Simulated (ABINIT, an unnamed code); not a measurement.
# KF (Carobbiite): one GW calculation in two programs, part 2 of 2

At matched settings, how closely do two programs agree for KF (Carobbiite)?

ABINIT 10.8.3.22 (patched build) and the unnamed code; LDA and many-body steps on it, plane waves. Known limits of the many-body steps: not at the basis limit; coarse k mesh.

So far. Step 3 (Screening, 4×4×4 mesh, 43 bands, screening to 114.3 eV): Local fields lower ε∞ by 9 %. On a Γ-centred mesh this coarse the value itself is usually too large, while a short band sum pulls it down. Step 4 (ABINIT, norm-conserving, Godby-Needs plasmon pole): The gap on the mesh goes from 5.82 eV to 9.83 eV, a correction of +4.01 eV.

**6. ABINIT, norm-conserving, contour deformation**

This step: G0W0 on LDA, plane waves, norm-conserving pseudopotentials.

run.abi

```
acell 3*1.0 Angstrom
rprim 
  -0.000000000000 2.671850000000 2.671850000000
  2.671850000000 -0.000000000000 2.671850000000
  2.671850000000 2.671850000000 0.000000000000
ntypat 2
znucl 19 9
natom 2
typat 1 2
xred 
  0.000000000000 0.000000000000 0.000000000000
  0.500000000000 0.500000000000 0.500000000000
pp_dirpath "pseudos"
pseudos "K.upf, F.upf"
ecut 36
ngkpt 4 4 4
nshiftk 1
shiftk 0 0 0
kptopt 1
chksymbreak 0
istwfk *1
occopt 1
irdwfk 1
optdriver 4
nband 43
gwcalctyp 2
ecutsigx 36
symsigma 1
nkptgw 1
kptgw 
  0.0000000000 0.0000000000 0.0000000000
bdgw 
  6 12
ecuteps 4.2
irdscr 1
indata_prefix "in"
outdata_prefix "out"
tmpdata_prefix "tmp"
```

On the command line:

```bash
$ abinit run.abi > log
```

Numbers of over 12 decimals in the logs are rounded to 6 here.

Output:

```text
.Version 10.8.3.22 of ABINIT. v10.8.2 released Aug 2026.

 Symmetries : space group Fm -3 m (#225); Bravais cF (face-center cubic)
[... echo of the input left out ...]
== DATASET  1 ==================================================================
-   mpi_nproc: 1, omp_nthreads: -1 (-1 if OMP is not activated)

--- !DatasetInfo
iteration_state: {dtset: 1, }
dimensions: {natom: 2, nkpt: 8, mband: 43, nsppol: 1, nspinor: 1, nspden: 1, mpw: 2685, }
cutoff_energies: {ecut:  36.0, pawecutdg:  -1.0, }
electrons: {nelect:   1.60000000E+01, charge:   0.00000000E+00, occopt:   1.00000000E+00, tsmear:   1.00000000E-02, }

 SIGMA: Calculation of the GW corrections

 Based on a program developped by R.W. Godby, V. Olevano, G. Onida, and L. Reining.
 Incorporated in ABINIT by V. Olevano, G.-M. Rignanese, and M. Torrent.
.Using double precision arithmetic ; gwpc =  8

[... cell and pseudopotentials left out ...]
--------------------------------------------------------------------------------

 ==== K-mesh for the wavefunctions ====
 Number of points in the irreducible wedge :     8
[... list of points left out ...]
 Together with 48 symmetry operations and time-reversal symmetry
 yields    64 points in the full Brillouin Zone.

 ==== Q-mesh for screening function ====
 Number of points in the irreducible wedge :     8
[... list of points left out ...]
 Together with 48 symmetry operations and time-reversal symmetry
 yields    64 points in the full Brillouin Zone.

 vcoul_init : cutoff-mode = AUXILIARY_FUNCTION
 q-points for optical limit:   1
     1)      0.000010    0.000020    0.000030
 setmesh: FFT mesh size selected  =    40x   40x   40
          total number of points  =        64000

 Number of electrons calculated from density =   16.0000; Expected =   16.0000
[...]
number of symmetry operations                      48
 number of k-points in BZ                           64
 number of q-points in BZ                           64
 number of frequencies for dSigma/dE                 9
 frequency step for dSigma/dE [eV]                0.25
 number of omega for Sigma on real axis              0
 max omega for Sigma on real axis  [eV]           0.00
 zcut for avoiding poles [eV]                     0.10

 EPSILON^-1 parameters (SCR file):
 dimension of the eps^-1 matrix on file            113
 dimension of the eps^-1 matrix used               113
 number of plane-waves for wavefunctions          2685
 number of bands                                    43
 number of q-points in IBZ                           8
 number of frequencies                              24
 number of real frequencies                         16
 number of imag frequencies                          8

 matrix elements of self-energy operator (all in [eV])

 Perturbative Calculation

--- !SelfEnergy_ee
iteration_state: {dtset: 1, }
kpoint     : [   0.000,    0.000,    0.000, ]
spin       : 1
KS_gap     :    5.821
QP_gap     :    9.753
Delta_QP_KS:    3.931
data: !SigmaeeData |
     Band     E0 <VxcDFT>   SigX SigC(E0)      Z dSigC/dE  Sig(E)    E-E0       E
        6  -0.305 -21.597 -29.368   5.039   0.781  -0.281 -23.730  -2.133  -2.439
        6   0.000   0.000   0.000   0.000   0.000   0.000   0.000   0.000   0.000
        7  -0.305 -21.597 -29.368   5.039   0.781  -0.281 -23.730  -2.133  -2.439
[...]
12  10.239 -11.047  -4.836  -2.727   0.880  -0.136  -7.981   3.066  13.304
       12   0.000   0.000   0.000  -0.003   0.000   0.000  -0.003  -0.003  -0.003

== END DATASET(S) ==============================================================
================================================================================

 -outvars: echo values of variables after computation  --------
           etotal      0.0000000000E+00
            nband          43
             nkpt           8
          spgroup         225
 [... the other variables as echoed above ...]

 Calculation completed.
```

Numbers from this step:

```
G0W0 gap on the points computed              : 9.753 eV
starting gap on the mesh                     : 5.822 eV
k of the valence top                         : 0, 0, 0
k of the conduction bottom                   : 0, 0, 0
Z at the valence top                         : 0.781
Z at the conduction bottom                   : 0.891
least direct G0W0 gap on the computed points : 9.753 eV
```

Against G0W0 in ABINIT (4×4×4 mesh, 43 bands, screening to 114.3 eV, Godby-Needs plasmon pole), the gap moves by −0.076 eV.

**7. The unnamed code, norm-conserving, Godby-Needs plasmon pole**

This step: unnamed code; G0W0 on LDA, plane waves, norm-conserving pseudopotentials.

Now the one-shot GW correction: screening in the RPA, then the self-energy of the levels asked for.

input.yaml

```yaml
crystal:
  lattice:
    - [0.0, 2.67185, 2.67185]
    - [2.67185, 0.0, 2.67185]
    - [2.67185, 2.67185, 0.0]
  atoms:
    - { symbol: K, position: [0.0, 0.0, 0.0] }
    - { symbol: F, position: [0.5, 0.5, 0.5] }
kpoints:
  mp_grid: { grid: [4, 4, 4] }
hamiltonian:
  xc: lda
  pseudopotentials: { kind: nc, accuracy: standard }
scf:
  occupations: { method: fixed }
gw:
  n_empty_bands: 35
  ecut_chi: 114.29
  qp_bands: [v2, c2]
  qp_kpoints: [[0.0, 0.0, 0.0]]
  screening: { model: godby_needs }
  pair_densities: pseudo
  plasmon_pole_fit_frequency: 24.0483
basis:
  ecutwfc: 979.61
```

On the command line:

```bash
$ dft run input.yaml --threads 1 --pin off --max-ram 1382MiB --backend cpu --events-out ev --progress --plain --runs-dir out
```

Output:

```text
Warning: basis.ecutwfc = 979.61 eV is below the records' recommended 1142.878222 eV, and the density's cutoff is lower with it unless basis.ecutrho_ratio is high enough to keep the records' density cutoff: compare with a run at a higher cutoff
Engine: dft, aarch64-unknown-linux-gnu
Pseudopotentials: kind: nc
Pseudopotential: K, nc, valence charge 9, recommended cutoff 979.609905 eV (normal), K.nc.paw (PseudoDojo's, or run here from an input of PseudoDojo's; its table is named by hamiltonian.pseudopotentials.accuracy)
Pseudopotential: F, nc, valence charge 7, recommended cutoff 1142.878222 eV (normal), F.nc.paw (PseudoDojo's, or run here from an input of PseudoDojo's; its table is named by hamiltonian.pseudopotentials.accuracy)
Functional definition: SPW92
  exchange = slater_x
  correlation = pw_c
Crystal: 2 atoms, lattice volume = 38.148 Å³
Basis set: ecut = 979.61 eV, 2685 PW (Γ)
Bands: 12, of which v1, the nominal top of the filled ones, is band 8 counted from 1 (7 counted from 0)
Symmetry: 48 space group operations
Space group: Fm-3m (ITA 225), of the structure as read, at distance tolerance 3.4e-5 Å
k-points: 8 of 64
Non-local potential: K, projectors of the file, l = 0: 2, l = 1: 2, l = 2: 2
Non-local potential: F, projectors of the file, l = 0: 2, l = 1: 2, l = 2: 1
Initial density: superposition of atomic densities (chi_scale 0.1, normalization cell, long waves kept (reshape's long-wave potential 0.00 eV rms))
Initial wavefunctions: pseudopotential atomic-orbital guess
Functional: x = slater, c = lda
SCF iter   1: F=—  HF=-1489.602677 eV  |F-HF|=—  |Δ(HF+E_count)|=         —  Δρ=2.05e-1  dr2=1.39e1  ethr=3.10e-3  ⟨swp⟩=6.1  Hψ=595  notcnv=0  defer=11
preconditioner: auto → none  [insulator: Δε(μ)=2.158 eV  Ē_g=15.702 eV  n_scr=14 (ndim 8)  ℏωp=22.5 eV  f_vac=0.000  ε∞_Penn≈3.1]
SCF iter   2: F=—  HF=-1488.112674 eV  |F-HF|=—  |Δ(HF+E_count)|=    1.49e0  Δρ=1.60e-1  dr2=6.31e0  ethr=3.10e-3  ⟨swp⟩=4.4  Hψ=378  notcnv=0  defer=14
SCF iter   3: F=—  HF=-1486.181092 eV  |F-HF|=—  |Δ(HF+E_count)|=    1.93e0  Δρ=2.46e-2  dr2=2.04e-1  ethr=3.10e-3  ⟨swp⟩=3.1  Hψ=207  notcnv=0  defer=14
SCF iter   4: F=—  HF=-1486.140503 eV  |F-HF|=—  |Δ(HF+E_count)|=   4.06e-2  Δρ=1.15e-2  dr2=3.60e-2  ethr=1.27e-3  ⟨swp⟩=2.0  Hψ=230  notcnv=0  defer=14
SCF iter   5: F=—  HF=-1486.131476 eV  |F-HF|=—  |Δ(HF+E_count)|=   9.03e-3  Δρ=1.12e-3  dr2=3.93e-4  ethr=2.25e-4  ⟨swp⟩=2.9  Hψ=222  notcnv=0  defer=14
SCF iter   6: F=—  HF=-1486.131527 eV  |F-HF|=—  |Δ(HF+E_count)|=   5.10e-5  Δρ=1.90e-4  dr2=1.08e-5  ethr=2.46e-6  ⟨swp⟩=2.8  Hψ=168  notcnv=0  defer=14
SCF iter   7: F=—  HF=-1486.131531 eV  |F-HF|=—  |Δ(HF+E_count)|=   4.15e-6  Δρ=3.88e-5  dr2=6.28e-7  ethr=6.73e-8  ⟨swp⟩=2.5  Hψ=146  notcnv=0  defer=13
SCF iter   8: F=-1486.131531 eV  HF=-1486.131531 eV  |F-HF|=3.72e-8  |Δ(HF+E_count)|=   9.55e-8  Δρ=9.85e-6  dr2=4.60e-8  ethr=6.25e-10  ⟨swp⟩=6.6  Hψ=561  notcnv=0
SCF 1 converged in 8 iterations: F = -1486.131531 eV  dr2 = 4.60e-8
NSCF: frozen V_eff on 8 k-points
G₀W₀ screening: q 1/8
[... further progress lines ...]
NSCF: frozen V_eff on 1 k-points
SCF converged after 8 iterations
Free energy (F): -1486.131531 eV
Harris-Foulkes:  -1486.131531 eV  (|F-HF|=3.72e-8)
Internal energy: -1486.131531 eV  (E = F + TS)
E sigma→0 (E₀):  -1486.131531 eV
Fermi energy:    1.085814 eV
--- Per-component energies (eV) ---
  E_band       = -127.739281
  E_kinetic    = 718.553089
  E_local      = -1324.184578  (includes V_loc(G=0)·N_el)
  E_nonlocal   = 43.484835
  E_hartree    = 381.374528
  E_xc         = -317.297466
  E_vxc        = -328.336100  (∫ρ·V_xc dr)
  E_ewald      = -988.061939
  E_smearing   = -0.000000  (= −TS)
  E_closure    = 0.000000  (closes the sum)
  Σ components = -1486.131531   (vs F -1486.131531, Δ=0.00e0)
--- Band table (eV; the first three rows and the last of 8) ---
  k-point 0: bands = [... 4 lower, -8.0015, 1.0858, 1.0858, 1.0858, 6.9074, 11.6301, 11.6301, 11.6301]
  k-point 1: bands = [... 4 lower, -8.0211, 0.6213, 0.9006, 0.9006, 8.4382, 10.9532, 12.3711, 12.3711]
  k-point 2: bands = [... 4 lower, -8.0402, 0.2493, 0.7234, 0.7234, 9.8889, 11.3220, 13.0480, 13.0480]
  k-point 7: bands = [... 4 lower, -8.0933, 0.6632, 0.9223, 0.9223, 10.5559, 10.5559, 12.1628, 14.3105]
--- G₀W₀: ω_p = 24.0483 eV, 64 q-points, 35 empty bands' worth ---
  eigenvalues of the whole cell's RPA ε∞ on this k-mesh (on a slab, of 1 + 4πα/V) = 1.9501, 1.9501, 1.9501; static W/v taken at q = 0 is 0.512795
  GN-PPA: 155776/734523 pairs with Re ω̃² < 0 across q-mesh
    ik  band        ε_KS         Σx   Σc(E_QP)       V_xc       Z   E_QP_lin       E_QP  E_QP is
     0     7      1.0858   -29.4990     5.6566   -21.5970  0.8064    -1.1955    -1.1595  root
     0     8      1.0858   -29.4990     5.6566   -21.5970  0.8064    -1.1955    -1.1595  root
     0     9      6.9074    -4.1301    -2.9157    -8.8064  0.8953     8.6785     8.6679  root
     0    10     11.6301    -4.8364    -3.1712   -11.0466  0.8892    14.7034    14.6690  root
```

It took 4.9 s on 1 thread; peak memory 0.27 GiB.

Reading the cycles: dr2 is the Hartree energy of the density residual (eV), the measure of convergence; HF is the Harris–Foulkes estimate of the energy, which meets the free energy F at convergence.

Numbers from this step:

```
G0W0 gap on the points computed : 9.827 eV
starting gap on the mesh        : 5.822 eV
Z at the valence top            : 0.8064
Z at the conduction bottom      : 0.8953
k of the valence top            : 0, 0, 0
k of the conduction bottom      : 0, 0, 0
gap by the linearised equation  : 9.874 eV
```

Against G0W0 in ABINIT (4×4×4 mesh, 43 bands, screening to 114.3 eV, Godby-Needs plasmon pole), the gap moves by −0.002 eV.

**8. The unnamed code, PAW, contour deformation**

This step: G0W0 on LDA, plane waves, PAW.

input.yaml, the sections that differ from step 7:

```yaml
hamiltonian:
  xc: lda
gw:
  n_empty_bands: 35
  ecut_chi: 114.29
  qp_bands: [v2, c2]
  qp_kpoints: [[0.0, 0.0, 0.0]]
  screening: { model: contour_deformation }
# crystal, kpoints, scf: as in step 7
# basis: removed
```

Output:

```text
[...]
Crystal: 2 atoms, lattice volume = 38.148 Å³
Basis set: ecut = 420 eV, 725 PW (Γ)
Bands: 12, of which v1, the nominal top of the filled ones, is band 8 counted from 1 (7 counted from 0)
Symmetry: 48 space group operations
[...]
k-points: 8 of 64
[...]
SCF iter   1: F=—  HF=-2292.754400 eV  |F-HF|=—  |Δ(HF+E_count)|=         —  Δρ=1.53e-2  dr2=6.79e-2  ethr=1.77e-3  ⟨swp⟩=4.1  Hψ=510  notcnv=0  defer=12
[...]
SCF iter   6: F=-2292.733480 eV  HF=-2292.733480 eV  |F-HF|=8.80e-9  |Δ(HF+E_count)|=   3.02e-8  Δρ=6.39e-6  dr2=1.01e-8  ethr=3.75e-10  ⟨swp⟩=3.1  Hψ=458  notcnv=0
SCF 1 converged in 6 iterations: F = -2292.733480 eV  dr2 = 1.01e-8
[...]
NSCF: frozen V_eff on 8 k-points
G₀W₀ screening: q 1/8
[... further progress lines ...]
[...]
SCF converged after 6 iterations
Free energy (F): -2292.733480 eV
[...]
Internal energy: -2292.733480 eV  (E = F + TS)
E sigma→0 (E₀):  -2292.733480 eV
Fermi energy:    1.008235 eV
[...]
--- Band table (eV; the first three rows and the last of 8) ---
  k-point 0: bands = [... 4 lower, -8.0937, 1.0082, 1.0082, 1.0082, 6.8158, 11.5371, 11.5371, 11.5371]
  k-point 1: bands = [... 4 lower, -8.1133, 0.5402, 0.8214, 0.8214, 8.3486, 10.8604, 12.2788, 12.2788]
  k-point 2: bands = [... 4 lower, -8.1324, 0.1667, 0.6431, 0.6431, 9.8016, 11.2280, 12.9579, 12.9579]
  k-point 7: bands = [... 4 lower, -8.1855, 0.5832, 0.8421, 0.8421, 10.4641, 10.4641, 12.0730, 14.2221]
--- G₀W₀: contour deformation, 5 samples at zero and on the imaginary axis and 2 off it, 64 q-points, 35 empty bands' worth ---
[...]
0     7      1.0082   -30.7001     5.7537   -23.0825  0.7807    -0.9018    -0.8557  root
     0     8      1.0082   -30.7001     5.7537   -23.0825  0.7807    -0.9018    -0.8557  root
     0     9      6.8158    -4.9917    -2.9189    -9.7359  0.8886     8.6602     8.6410  root
     0    10     11.5371    -5.1373    -3.3057   -11.5204  0.8786    14.6961    14.6145  root
```

Wall time 2.2 s (1 thread); peak memory 0.25 GiB.

This step gave:

```yaml
g0w0_gap_on_the_points_computed: 9.497 eV
starting_gap_on_the_mesh: 5.808 eV
z_at_the_valence_top: 0.7807
z_at_the_conduction_bottom: 0.8886
k_of_the_valence_top: 0, 0, 0
k_of_the_conduction_bottom: 0, 0, 0
gap_by_the_linearised_equation: 9.562 eV
```

Against G0W0 in ABINIT (4×4×4 mesh, 43 bands, screening to 114.3 eV, contour deformation), the gap moves by −0.256 eV.

**9. The unnamed code, norm-conserving, contour deformation**

This step: G0W0 on LDA, plane waves, norm-conserving pseudopotentials.

Edit input.yaml of step 8 so:

```diff
@@ -12,2 +12,3 @@
   xc: lda
+  pseudopotentials: { kind: nc, accuracy: standard }
 scf:
@@ -20 +21,4 @@
   screening: { model: contour_deformation }
+  pair_densities: pseudo
+basis:
+  ecutwfc: 979.61
```

Output:

```text
[...]
Crystal: 2 atoms, lattice volume = 38.148 Å³
Basis set: ecut = 979.61 eV, 2685 PW (Γ)
Bands: 12, of which v1, the nominal top of the filled ones, is band 8 counted from 1 (7 counted from 0)
Symmetry: 48 space group operations
[...]
k-points: 8 of 64
[...]
k-point 7: bands = [... 4 lower, -8.0933, 0.6632, 0.9223, 0.9223, 10.5559, 10.5559, 12.1628, 14.3105]
[...]
0     7      1.0858   -29.4990     5.7426   -21.5970  0.7836    -1.1371    -1.0735  root
     0     8      1.0858   -29.4990     5.7426   -21.5970  0.7836    -1.1371    -1.0735  root
     0     9      6.9074    -4.1301    -2.9233    -8.8064  0.8886     8.6778     8.6603  root
     0    10     11.6301    -4.8364    -3.2486   -11.0466  0.8784    14.6656    14.5917  root
[key lines of the parts left out:]
SCF converged after 8 iterations
Free energy (F): -1486.131531 eV
Fermi energy:    1.085814 eV
```

The job ended after 5.1 s (1 thread; peak memory 0.25 GiB).

Numbers from this step:

- G0W0 gap on the points computed: 9.734 eV
- starting gap on the mesh: 5.822 eV
- k of the valence top: 0, 0, 0
- k of the conduction bottom: 0, 0, 0
- gap by the linearised equation: 9.815 eV

Against G0W0 in ABINIT (4×4×4 mesh, 43 bands, screening to 114.3 eV, contour deformation), the gap moves by −0.019 eV.

**10. Side by side**

Times are wall times on the hardware named with each run, good to a factor of about two.

| run | mesh | bands | screening cutoff (eV) | DFT gap (eV) | gap on the mesh (eV) | direct (eV) | ε∞ used | time |
| --- | --- | --- | --- | --- | --- | --- | --- | --- |
| ABINIT, norm-conserving, Godby-Needs plasmon pole | 4×4×4 | 43 | 114.3 | 5.822 | 9.829 | 9.829 | 1.95 | - |
| ABINIT, norm-conserving, contour deformation | 4×4×4 | 43 | 114.3 | 5.822 | 9.753 | 9.753 | 1.95 | - |
| unnamed code, norm-conserving, Godby-Needs plasmon pole | 4×4×4 | 43 | 114.29 | 5.822 | 9.827 | - | 1.95 | 4.9 s |
| unnamed code, PAW, contour deformation | 4×4×4 | 43 | 114.29 | 5.808 | 9.497 | - | 1.95 | 2.2 s |
| unnamed code, norm-conserving, contour deformation | 4×4×4 | 43 | 114.29 | 5.822 | 9.734 | - | 1.95 | 5.1 s |

**11. What came out**

| Item | Value |
| --- | --- |
| ABINIT, norm-conserving, Godby-Needs plasmon pole | 9.829 eV |
| ABINIT, norm-conserving, contour deformation | 9.753 eV |
| unnamed code, norm-conserving, Godby-Needs plasmon pole | 9.827 eV |
| unnamed code, PAW, contour deformation | 9.497 eV |
| unnamed code, norm-conserving, contour deformation | 9.734 eV |
| known limits | not at the basis limit; coarse k mesh |

What this shows: unnamed code, norm-conserving, Godby-Needs plasmon pole lies −0.002 eV from ABINIT, norm-conserving, Godby-Needs plasmon pole; the starts differ by +0.000 eV and the shifts by −0.001 eV. The unnamed code solves the quasiparticle equation for its root while ABINIT linearises it; linearised, the unnamed code gives 9.874 eV, +0.045 eV from ABINIT. The unnamed code, PAW, contour deformation lies −0.256 eV from ABINIT, norm-conserving, contour deformation; the starts differ by −0.014 eV and the shifts by −0.242 eV. The unnamed code solves the quasiparticle equation for its root while ABINIT linearises it; linearised, the unnamed code gives 9.562 eV, −0.191 eV from ABINIT. The unnamed code, norm-conserving, contour deformation lies −0.019 eV from ABINIT, norm-conserving, contour deformation; the starts differ by +0.000 eV and the shifts by −0.019 eV. The unnamed code solves the quasiparticle equation for its root while ABINIT linearises it; linearised, the unnamed code gives 9.815 eV, +0.062 eV from ABINIT. Rows with PAW differ in potentials and in the treatment of core-valence exchange; only pairs with norm-conserving files and the same frequency model test the programs themselves. The unnamed code builds its density on the GW mesh itself and its time holds the whole chain; ABINIT read a density from a denser mesh. Bands and cutoff are finite, so the gap is not at the basis limit. The miss can reach some tenths of an eV and take either sign; the mesh is an error of its own. In the G0W0 runs levels were corrected at 1 k point alone, so a gap called «on the mesh» is the least over those, and an edge elsewhere would be missed. The 4×4×4 mesh is coarse for this cell (its supercell is 15 Å along the shortest edge). The RPA ε∞ on it, from the LDA start, is 1.95; such meshes misread the long-range screening, most where the gap is narrow.

[Paths, hosts, dates, memory and timing lines, banners, echoed tables and standing remarks are left out of the program output.]

[Logs are printed without paths, hosts, clocks, repeated set-up lines and the standing remarks that a program may print on its own settings, such as how far it seeks lower states.]

[Runs of the session that timed out or met a known fault of the program may be left out.]

[Hosts, paths, dates, database ids (printed as entryN), source tags and the programs' standing remarks are cut or masked in the printed files.]

[G0W0 gaps are taken among the corrected bands and points alone; a level outside them can change the order at an edge.]

[Where the unnamed code stands beside ABINIT at settings called matched, ABINIT's density can come from a denser mesh and the files from another edition; pairs whose starting gaps differed by over 0.03 eV were left out, so agreement reads better than it is.]
